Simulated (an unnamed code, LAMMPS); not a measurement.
# Settings and their price: amorphous poly(propylene oxide) (as short chains C35O12H72) at 440 K (238 atoms)

Density of this cell: 0.888 g/cm³. The cell holds 238 atoms: 70 C, 24 O and 144 H. Its edges and angles: a = 13.683 Å, b = 13.683 Å, c = 13.683 Å, α = 90.0°, β = 90.0°, γ = 90.0°. 2 poly(propylene oxide) chains of 11 units with methyl end groups placed at random, at 0.888 g/cm³; overlaps pushed apart, then 20 ps at 800 K with MMFF94 bonds, angles, torsions, charges and radii (Halgren, J. Comput. Chem. 17, 490 (1996)) in harmonic and 12-6 forms. Snapshot after 30 ps at 440 K and fixed volume.

Geometry: as in the input.

Reference run: Kohn-Sham DFT, PBE+D4, PAW (set soft_2), plane waves (unnamed code), cutoff 420 eV, Γ point, fixed occupations.

- r.m.s. force component: 1.047 eV/Å
- pressure: 1.088 GPa
- gap (highest filled to lowest empty level): 4.34 eV
- SCF cycles: 10
- time: 78 s on 4 threads of Arm Neoverse V1, shared host

Q: Estimate how much each variant changes the results, and its time and memory.
- support functions medium
- functional r2SCAN+D4 (500 eV)
- support functions low
- k-mesh 2×2×2
- cutoff 250 eV
- cutoff 200 eV

Differences are against the plane-wave reference (Kohn-Sham DFT, PBE+D4, PAW (set soft_2), plane waves), whose r.m.s. force component is 1.05 eV/Å. Energies are set beside the reference only for runs with its functional, potentials and electron count. The program adds a Pulay correction for the finite basis to its stress, so pressure follows the cutoff otherwise than in a code without one. Times are for 4 threads of Arm Neoverse V1, shared host. The reference's time includes ELF and grids, which some other runs skip.

| run | Δ force, r.m.s. (meV/Å) | share of r.m.s. force (%) | Δ energy (meV/atom) | Δ pressure (GPa) | Δ gap (eV) | cycles | time | host memory (GiB) |
| --- | --- | --- | --- | --- | --- | --- | --- | --- |
| reference | - | - | - | - | - | 10 | 78 s | 3.6 |
| support functions medium | 5.73 | 0.547 | -3.89 | -0.0285 | 1.0e-4 | 13 | 5.8 min | 6.7 |
| functional r2SCAN+D4 (500 eV) | 127 | 12.1 | - | -1.52 | 0.636 | 11 | 2.8 min | 7.0 |
| support functions low | 5.84 | 0.557 | -3.89 | -0.0273 | -4.0e-4 | 11 | 4.8 min | 6.5 |
| k-mesh 2×2×2 | 0.282 | 0.027 | -0.0256 | -1.0e-4 | -0.0026 | 10 | 15 min | 6.9 |
| cutoff 250 eV | 301 | 28.8 | 385 | 2.76 | -0.041 | 11 | 45 s | 1.9 |
| cutoff 200 eV | 660 | 63.1 | 1295 | 4.13 | -0.0866 | 11 | 36 s | 1.4 |

The change to functional r2SCAN+D4 (500 eV) moves the forces by 127 meV/Å r.m.s. (12 %). Among numerical settings the force difference runs from 0.28 meV/Å (k-mesh 2×2×2) to 660 meV/Å (cutoff 200 eV). At 238 atoms the fastest of the runs at a preset level, support functions low, takes roughly 3.7 times the time of plane waves (whose run also made extra analyses, so the like-for-like ratio is larger), in 11 SCF cycles against 10. Differences between support functions and plane waves include what basis error the plane-wave run still has. 

[Hosts, paths, dates, database ids (printed as entryN), source tags and the programs' standing remarks are cut or masked in the printed files.]

[The MMFF94 radii named for the starting cell were scaled by 0.96; in molecules described by MMFF94, hydrogen bound to N, O or S took a small fixed 12-6 site in their place.]
